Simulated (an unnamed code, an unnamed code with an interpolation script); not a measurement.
# From a coarse GW mesh to bands everywhere: NH4Br (P4/nmm), part 2 of 3

G0W0 gives levels on a mesh alone; what do the bands of NH4Br (P4/nmm) look like between the points?

unnamed code; LDA, Wannier functions and G0W0, plane waves, PAW. Known limits of the many-body steps: not at the basis limit; no spin-orbit coupling; coarse k mesh.

So far. Step 2 (LDA bands): The gap is direct, at Γ. Step 3 (Wannier functions (Br:4p H:1s N:2p) on 8×8×8): Near the gap the model misses directly solved bands by 2.7 meV r.m.s. and by 57 meV at most in the window tested. This tests the starting bands, not the corrections carried with them.

**4. G0W0 at every point of the mesh: 4×4×4 mesh, 585 empty bands, screening to 150 eV, PAW set soft_1 files**

G0W0 replaces the xc potential by the self-energy, built once from these orbitals. Only a window of levels is corrected, while the sums run over the empty bands that the input names.

This step: G0W0 on LDA, plane waves, PAW; PAW set soft_1.

input.yaml

```yaml
crystal:
  lattice:
    - [5.826, 0.0, 0.0]
    - [0.0, 5.826, 0.0]
    - [0.0, 0.0, 4.136]
  atoms:
    - { symbol: H, position: [0.0, 0.147, 0.147] }
    - { symbol: H, position: [0.353, 0.5, 0.147] }
    - { symbol: H, position: [0.0, 0.853, 0.147] }
    - { symbol: H, position: [0.647, 0.5, 0.147] }
    - { symbol: H, position: [0.5, 0.353, 0.853] }
    - { symbol: H, position: [0.853, 0.0, 0.853] }
    - { symbol: H, position: [0.5, 0.647, 0.853] }
    - { symbol: H, position: [0.147, 0.0, 0.853] }
    - { symbol: Br, position: [0.0, 0.5, 0.47] }
    - { symbol: Br, position: [0.5, 0.0, 0.53] }
    - { symbol: "N", position: [0.0, 0.0, 0.0] }
    - { symbol: "N", position: [0.5, 0.5, 0.0] }
kpoints:
  mp_grid: { grid: [4, 4, 4] }
hamiltonian:
  xc: lda
  pseudopotentials: { kind: paw, paw: { folder: soft_1 }, xc_functional: pbe }
scf:
  occupations: { method: fixed }
gw:
  n_empty_bands: 585
  ecut_chi: 150.0
  qp_bands: [v12, c4]
  screening: { model: contour_deformation }
```

Command:

```sh
$ dft run input.yaml --threads 2 --pin off --max-ram 92160MiB --backend cuda --events-out ev --progress --plain --runs-dir out --devices 1 --max-vram 13GiB
```

Numbers of over 12 decimals in the logs are rounded to 6 here.

Log:

```text
GPUs: using 1 of 1 available (devices: 1).
[...]
GPU FFT provider: cuFFT
GPU libraries: cuBLAS 13.8.2, cuFFT 12.4.0, cuSOLVER 12.3.4
Crystal: 12 atoms, lattice volume = 140.385 Å³
Basis set: ecut = 420 eV, 2729 PW (Γ)
Bands: 28, of which v1, the nominal top of the filled ones, is band 16 counted from 1 (15 counted from 0)
Symmetry: 16 space group operations
[...]
k-points: 18 of 64
[...]
GPU buffer pool allocated for 48000 grid points (all kernels)
[...]
SCF iter   1: F=—  HF=-6269.891217 eV  |F-HF|=—  |Δ(HF+E_count)|=         —  Δρ=8.14e-2  dr2=8.46e0  ethr=3.10e-3  ⟨swp⟩=4.8  Hψ=1999  notcnv=0  defer=174
[...]
SCF iter   7: F=-6267.140865 eV  HF=-6267.140866 eV  |F-HF|=1.91e-8  |Δ(HF+E_count)|=   1.03e-6  Δρ=8.96e-6  dr2=5.89e-8  ethr=3.13e-10  ⟨swp⟩=7.5  Hψ=3020  notcnv=0
SCF 1 converged in 7 iterations: F = -6267.140865 eV  dr2 = 5.89e-8
[...]
NSCF: frozen V_eff on 18 k-points, pencils in batches of 32, up to order 112
[...]
G₀W₀ screening: q 1/18
[... further progress lines ...]
SCF converged after 7 iterations
Free energy (F): -6267.140865 eV
[...]
Internal energy: -6267.140865 eV  (E = F + TS)
E sigma→0 (E₀):  -6267.140865 eV
Fermi energy:    0.193601 eV
[...]
--- Band table (eV; the first three rows and the last of 18) ---
  k-point 0: bands = [... 12 lower, 0.0987, 0.0987, 0.1414, 0.1936, 3.9486, 5.4532, 6.6093, 6.9563, ... 8 higher]
  k-point 1: bands = [... 12 lower, -0.7734, -0.4721, 0.0622, 0.0622, 5.1023, 6.2794, 7.4911, 7.8951, ... 8 higher]
  k-point 2: bands = [... 12 lower, -1.0531, -1.0300, 0.0200, 0.0200, 6.6700, 7.5891, 7.6418, 7.7823, ... 8 higher]
  k-point 17: bands = [... 12 lower, -0.6942, -0.6942, 0.1230, 0.1230, 5.6838, 5.6838, 6.4143, 6.4143, ... 8 higher]
--- G₀W₀: contour deformation, 6 samples at zero and on the imaginary axis and 3 off it, 64 q-points, 585 empty bands' worth ---
  eigenvalues of the whole cell's RPA ε∞ on this k-mesh (on a slab, of 1 + 4πα/V) = 2.8358, 2.9006, 2.9006; static W/v taken at q = 0 is 0.348331
  bands read: the sum over 601 bands ends inside a degenerate multiplet in 11 slots, whose members it reads at an even weight; the widest, k=1: bands 601 to 602 (counted from 1) at 1/2 each
  `?` marks the rows in doubt; gw_qp.tsv's column doubts and the gw_qp event give each row's grounds
    ik  band        ε_KS         Σx   Σc(E_QP)       V_xc       Z   E_QP_lin       E_QP  E_QP is
     0     5     -7.3214   -21.6566     3.8828   -15.6824  0.7789    -9.5194    -9.4128  root ?
     0     6     -7.3214   -21.6566     3.8828   -15.6824  0.7789    -9.5194    -9.4128  root ?
     0     7     -6.9995   -22.1994     3.8092   -16.2925  0.7765    -9.1769    -9.0972  root
     0     8     -6.9995   -22.1994     3.8092   -16.2925  0.7765    -9.1769    -9.0972  root
     0     9     -6.9991   -22.2729     3.8076   -16.3801  0.7763    -9.1650    -9.0843  root
     0    10     -6.8773   -22.4324     3.7601   -16.5741  0.7756    -9.0464    -8.9754  root
     0    11     -0.7317   -18.8058     2.2617   -15.0411  0.7839    -2.2704    -2.2347  root
     0    12     -0.7317   -18.8058     2.2617   -15.0411  0.7839    -2.2704    -2.2347  root
     0    13      0.0987   -19.4402     2.0127   -15.9967  0.7901    -1.3598    -1.3321  root
     0    14      0.0987   -19.4402     2.0127   -15.9967  0.7901    -1.3598    -1.3321  root
     0    15      0.1414   -19.4993     2.0613   -15.9868  0.7893    -1.3389    -1.3098  root
     0    16      0.1936   -19.4562     2.0489   -15.9431  0.7892    -1.3003    -1.2706  root
     0    17      3.9486    -6.1151    -3.3909   -10.5518  0.8391     5.0038     4.9944  root
     0    18      5.4532    -4.7827    -3.5556    -9.3925  0.8367     6.5181     6.5073  root
     0    19      6.6093    -4.6961    -3.6939    -9.5702  0.8365     7.8041     7.7895  root
     0    20      6.9563    -2.9485    -3.4868    -7.3526  0.8447     7.8819     7.8735  root
[...]
3     5     -7.2748   -21.7298     3.8706   -15.7664  0.7789    -9.4702    -9.3676  root ?
[...]
14     5     -7.3061   -21.7455     3.8614   -15.7920  0.7790    -9.5002    -9.3982  root ?
    14     6     -7.3061   -21.7455     3.8614   -15.7920  0.7790    -9.5002    -9.3982  root ?
[...]
17     5     -7.3541   -21.6575     3.8849   -15.6795  0.7788    -9.5545    -9.4472  root ?
    17     6     -7.3541   -21.6575     3.8849   -15.6795  0.7788    -9.5545    -9.4472  root ?
    17     7     -7.2750   -21.7561     3.8760   -15.8049  0.7768    -9.4507    -9.3503  root ?
    17     8     -7.2750   -21.7561     3.8760   -15.8049  0.7768    -9.4507    -9.3503  root ?
[...]
17    16      0.1230   -19.3484     2.0108   -15.8903  0.7896    -1.3530    -1.3243  root
    17    17      5.6838    -4.8875    -3.5517    -9.4940  0.8363     6.7494     6.7385  root
    17    18      5.6838    -4.8875    -3.5517    -9.4940  0.8363     6.7494     6.7385  root
    17    19      6.4143    -4.7424    -3.6820    -9.6055  0.8366     7.6096     7.5953  root
    17    20      6.4143    -4.7424    -3.6820    -9.6055  0.8366     7.6096     7.5953  root
```

The job ended after 74 s (1 × NVIDIA H100 80GB HBM3 (shared by 6 runs) with 2 threads of AMD EPYC 7R13 (Zen 3), shared host; peak memory 1.9 GiB).

This step gave:

```
bands summed                                 : 601
RPA ε∞ on this mesh (eigenvalues)            : 2.836, 2.901, 2.901
plane waves in the screening matrix          : 565
q-points in the mesh                         : 64
G0W0 gap on the mesh                         : 6.265 eV
k of the valence top                         : 0, 0, 0
k of the conduction bottom                   : 0, 0, 0
starting gap on the mesh                     : 3.755 eV
Z at the valence top                         : 0.7892
Z at the conduction bottom                   : 0.8391
least direct G0W0 gap on the computed points : 6.265 eV
```

The gap on the mesh goes from 3.75 eV to 6.27 eV, a correction of +2.51 eV. Between the two edge states, bare exchange in place of the xc potential would open the gap by 7.95 eV, and correlation takes back 5.44 eV.

**5. Interpolating the corrections**

A script adds the corrections, carried to the Wannier functions and back, to the LDA levels, along the path and on a 9×9×13 mesh.

| Property | Result |
| --- | --- |
| G0W0 gap over the zone | 6.265 eV |
| valence top at | Γ |
| conduction bottom at | Γ |
| starting gap over the zone | 3.755 eV |
| least direct G0W0 gap | 6.265 eV |
| G0W0 gap on the mesh | 6.265 eV |
| valence width, start | 7.548 eV |
| valence width, G0W0 | 8.176 eV |
| gap by a rigid shift | 6.265 eV |

Levels solved directly plus the interpolated quasiparticle correction. Limits: finite bands, cutoff and mesh; no spin-orbit coupling; coarse k mesh. The quasiparticle bands at the labelled points (eV, zero at the valence-band top of each set):

```tsv
point	band 13	band 14	band 15	band 16	band 17
Γ	-0.06	-0.06	-0.04	0.00	6.26
halfway	-0.50	-0.23	-0.06	-0.03	6.99
X	-0.58	-0.58	-0.07	-0.07	8.15
halfway	-0.31	-0.31	-0.09	-0.09	8.62
M	-0.16	-0.16	-0.13	-0.13	9.26
halfway	-0.62	-0.11	-0.07	-0.06	7.54
Γ	-0.06	-0.06	-0.04	0.00	6.26
halfway	-0.99	-0.70	-0.10	-0.10	7.48
Z	-1.30	-1.30	-0.15	-0.15	9.20
halfway	-1.16	-1.01	-0.35	-0.23	9.34
R	-0.78	-0.78	-0.53	-0.53	8.93
halfway	-0.91	-0.91	-0.25	-0.25	8.39
A	-0.94	-0.94	-0.05	-0.05	8.01
halfway	-1.12	-0.69	-0.60	-0.10	8.82
Z	-1.30	-1.30	-0.15	-0.15	9.20
jump to X	-0.58	-0.58	-0.07	-0.07	8.15
halfway	-0.68	-0.68	-0.63	-0.63	8.89
R	-0.78	-0.78	-0.53	-0.53	8.93
jump to M	-0.16	-0.16	-0.13	-0.13	9.26
halfway	-0.58	-0.58	-0.10	-0.10	8.97
A	-0.94	-0.94	-0.05	-0.05	8.01
```

The same for LDA:

```tsv
point	band 13	band 14	band 15	band 16	band 17
Γ	-0.09	-0.09	-0.05	0.00	3.75
X	-0.57	-0.57	-0.08	-0.08	5.55
M	-0.19	-0.19	-0.14	-0.14	6.57
Γ	-0.09	-0.09	-0.05	0.00	3.75
Z	-1.25	-1.22	-0.17	-0.17	6.48
R	-0.76	-0.76	-0.52	-0.52	6.34
A	-0.89	-0.89	-0.07	-0.07	5.49
Z	-1.25	-1.22	-0.17	-0.17	6.48
X	-0.57	-0.57	-0.08	-0.08	5.55
R	-0.76	-0.76	-0.52	-0.52	6.34
M	-0.19	-0.19	-0.14	-0.14	6.57
A	-0.89	-0.89	-0.07	-0.07	5.49
```

Minima of the lowest conduction band, from levels solved directly at the displaced points, plus the interpolated correction; masses are left empty at degenerate points, on flat bands and where the interpolated correction rules the curvature; G0W0 masses are rough. Conduction valleys, by row:

```tsv
point	k (reciprocal lattice)	valleys in the zone	G0W0 level above the valence top (eV)	LDA level above the valence top (eV)	G0W0 principal masses (m_e)	LDA principal masses (m_e)
Γ	0.000 0.000 0.000	1	6.265	3.755	0.329 0.329 0.359	0.325 0.325 0.351
```

Second differences of levels solved directly at the displaced points, plus the interpolated correction, at the quasiparticle band edges; no spin-orbit coupling; left empty where the band is flat or the interpolated correction rules the curvature. Effective masses, by row:

```tsv
carrier	point	Cartesian direction	band	LDA mass (m_e)	G0W0 mass (m_e)
electron	Γ	100	17	0.325	0.329
electron	Γ	010	17	0.325	0.329
electron	Γ	001	17	0.349	0.357
electron	Γ	110	17	0.324	0.328
electron	Γ	111	17	0.333	0.338
```

Corrections by starting level (eV, on the run's own energy scale, so only their differences matter):

```tsv
start	correction
-7.47	−2.10
-7.37	−2.06
-7.31	−2.09
-7.21	−2.10
-7.16	−2.10
-7.08	−2.10
-1.20	−1.51
-1.02	−1.48
-0.73	−1.49
-0.55	−1.49
-0.14	−1.44
-0.05	−1.45
4.45	+1.07
5.85	+1.08
6.48	+1.26
7.14	+1.21
7.68	+1.33
```

**6. LDA+SOC bands, for comparison**

The many-body steps leave out spin-orbit coupling, so its effect is taken from a two-component run, with twice the bands.

This step: DFT, LDA with spin-orbit coupling, plane waves, PAW; PAW set soft_1.

input.yaml, as its differences from that of step 4:

```diff
@@ -20,11 +20,20 @@
   mp_grid: { grid: [4, 4, 4] }
+  band_path:
+    path:
+      - [[0.0, 0.0, 0.0], [0.0, 0.5, 0.0], [0.5, 0.5, 0.0], [0.0, 0.0, 0.0], [0.0, 0.0, 0.5], [0.0, 0.5, 0.5], [0.5, 0.5, 0.5], [0.0, 0.0, 0.5]]
+      - [[0.0, 0.5, 0.0], [0.0, 0.5, 0.5]]
+      - [[0.5, 0.5, 0.0], [0.5, 0.5, 0.5]]
+    npoints: 10
 hamiltonian:
   xc: lda
-  pseudopotentials: { kind: paw, paw: { folder: soft_1 }, xc_functional: pbe }
+  pseudopotentials: { kind: paw_fr, paw: { folder: soft_1 }, xc_functional: pbe }
 scf:
-  occupations: { method: fixed }
-gw:
-  n_empty_bands: 585
-  ecut_chi: 150.0
-  qp_bands: [v12, c4]
-  screening: { model: contour_deformation }
+  occupations: { method: fermi_dirac, width: 0.02 }
+  n_extra_bands: 16
+magnetization:
+  noncollinear: true
+  spin_orbit: true
+output:
+  eigenvalues: true
+  forces: true
+  stress: true
```

Log:

```text
[...]
GPUs: using 1 of 1 available (devices: 1).
[...]
non-collinear run that drives no moment, with spin-orbit: no starting moment large enough to seed its density (crystal.atoms[].spin), no starting occupations that ask for one, no magnetisation constraint and no magnetic field, so the semilocal B_xc is pinned to zero
[...]
GPU FFT provider: cuFFT
GPU libraries: cuBLAS 13.8.2, cuFFT 12.4.0, cuSOLVER 12.3.4
Crystal: 12 atoms, lattice volume = 140.385 Å³
Basis set: ecut = 420 eV, 2729 PW (Γ)
Bands: 48, of which v1, the nominal top of the filled ones, is band 32 counted from 1 (31 counted from 0)
Symmetry: 16 space group operations + 16 with time reversal
[...]
k-points: 18 of 64
Projection manifold: j_resolved (fully-relativistic pseudo-atomic orbitals)
[...]
GPU buffer pool allocated for 48000 grid points (all kernels)
[...]
SCF iter   1: F=—  HF=-6270.584170 eV  |F-HF|=—  |Δ(HF+E_count)|=         —  Δρ=8.10e-2  dr2=8.36e0  dr2_m=0.00e0 (ungated)  ethr=3.10e-3  |M|=0.00e0 ∫|m|=0.00e0 μB  |m|>n=0.0e0 m-floor=0.0e0 τ_xc=0.0e0  β_m=0.30  ⟨swp⟩=8.4  Hψ=2487  notcnv=0  defer=10
[...]
spin=Noncollinear: Resta preconditioning applied to the charge; magnetization (m_x, m_y, m_z) channels mix plain (no charge-response kernel on spin).
[...]
site 10: m = (+0.0000, +0.0000, +0.0000) μB, |m| = 0.0000 μB  (R = 0.43 Å)
  site 11: m = (+0.0000, +0.0000, +0.0000) μB, |m| = 0.0000 μB  (R = 0.43 Å)
Free energy (F): -6267.834507 eV
[...]
Internal energy: -6267.834507 eV  (E = F + TS)
E sigma→0 (E₀):  -6267.834507 eV
Fermi energy:    2.126644 eV
[...]
--- Forces (eV/Å), atoms counted from 1 ---
  atom   1  H      0.00000000     0.03689454    -0.02851179
  atom   2  H     -0.03689454     0.00000000    -0.02851179
  atom   3  H      0.00000000    -0.03689454    -0.02851179
  atom   4  H      0.03689454     0.00000000    -0.02851179
  atom   5  H      0.00000000    -0.03689454     0.02851179
  atom   6  H     -0.03689454     0.00000000     0.02851179
  atom   7  H      0.00000000     0.03689454     0.02851179
  atom   8  H      0.03689454     0.00000000     0.02851179
  atom   9  Br     0.00000000     0.00000000    -0.30337020
  atom  10  Br     0.00000000     0.00000000     0.30337020
  atom  11  N      0.00000000     0.00000000     0.00000000
  atom  12  N      0.00000000     0.00000000     0.00000000
  max |Σ_I F_I| component: 2.08e-17 eV/Å
--- Stress (GPa, compression-positive) ---
       -2.956280       0.000000       0.000000
        0.000000      -2.956280       0.000000
        0.000000       0.000000      -2.839773
  P = ⅓ Tr σ = -2.9174 GPa (-29.174 kbar)
--- Band table (eV; the first three rows and the last of 18) ---
  k-point 0: bands = [... 28 lower, 0.2592, 0.2592, 0.2890, 0.2890, 3.9490, 3.9490, 5.4529, 5.4529, ... 12 higher]
  k-point 1: bands = [... 28 lower, -0.0490, -0.0490, 0.2221, 0.2221, 5.1031, 5.1031, 6.2792, 6.2792, ... 12 higher]
  k-point 2: bands = [... 28 lower, -0.1229, -0.1229, 0.1792, 0.1792, 6.6703, 6.6703, 7.5889, 7.5889, ... 12 higher]
  k-point 17: bands = [... 28 lower, 0.1622, 0.1622, 0.1622, 0.1622, 5.6834, 5.6834, 5.6834, 5.6834, ... 12 higher]
[key lines of the parts left out:]
SCF converged after 8 iterations
Magnetization: |M| = 0.0000 μB,  M = (+0.0000, +0.0000, +0.0000) μB
```

Run time: 13 s. Hardware: 1 × NVIDIA H100 80GB HBM3 (shared by 6 runs) with 2 threads; peak memory 1.3 GiB; 21 s of CPU time.

Numbers from this step:

* pressure: -2.917 GPa
* filled bands: 32
* gap: 3.660 eV
* valence top at: Γ
* conduction bottom at: Γ
* least direct gap: 3.660 eV

The gap stands −0.09 eV against LDA.

The electronic bands at the labelled points (eV, zero at the top of the highest nominally filled band):

```tsv
point	band 29	band 30	band 31	band 32	band 33	band 34	band 35	band 36
Γ	-0.03	-0.03	0.00	0.00	3.66	3.66	5.16	5.16
halfway	-0.09	-0.09	-0.06	-0.06	4.36	4.36	5.58	5.58
X	-0.12	-0.12	-0.12	-0.12	5.45	5.45	5.45	5.45
halfway	-0.14	-0.14	-0.09	-0.09	5.89	5.89	5.89	5.89
M	-0.09	-0.09	-0.09	-0.09	6.47	6.47	6.47	6.47
halfway	-0.11	-0.11	-0.04	-0.04	4.88	4.88	6.13	6.13
Γ	-0.03	-0.03	0.00	0.00	3.66	3.66	5.16	5.16
halfway	-0.34	-0.34	-0.07	-0.07	4.81	4.81	5.99	5.99
Z	-0.41	-0.41	-0.11	-0.11	6.38	6.38	7.30	7.30
halfway	-0.53	-0.53	-0.23	-0.23	6.53	6.53	6.75	6.75
R	-0.55	-0.55	-0.55	-0.55	6.25	6.25	6.25	6.25
halfway	-0.34	-0.34	-0.29	-0.29	5.75	5.75	5.75	5.75
A	-0.13	-0.13	-0.13	-0.13	5.39	5.39	5.39	5.39
halfway	-0.67	-0.67	-0.16	-0.16	6.15	6.15	6.23	6.23
Z	-0.41	-0.41	-0.11	-0.11	6.38	6.38	7.30	7.30
jump to X	-0.12	-0.12	-0.12	-0.12	5.45	5.45	5.45	5.45
halfway	-0.59	-0.59	-0.59	-0.59	6.16	6.16	6.16	6.16
R	-0.55	-0.55	-0.55	-0.55	6.25	6.25	6.25	6.25
jump to M	-0.09	-0.09	-0.09	-0.09	6.47	6.47	6.47	6.47
halfway	-0.16	-0.16	-0.16	-0.16	6.30	6.30	6.30	6.30
A	-0.13	-0.13	-0.13	-0.13	5.39	5.39	5.39	5.39
```

(Part 2 of 3 ends here.)

[Paths, hosts, dates, memory and timing lines, banners, echoed tables and standing remarks are left out of the program output.]

[Logs are printed without paths, hosts, clocks, repeated set-up lines and the standing remarks that a program may print on its own settings, such as how far it seeks lower states.]

[Runs of the session that timed out or met a known fault of the program may be left out.]

[Hosts, paths, dates, database ids (printed as entryN), source tags and the programs' standing remarks are cut or masked in the printed files.]
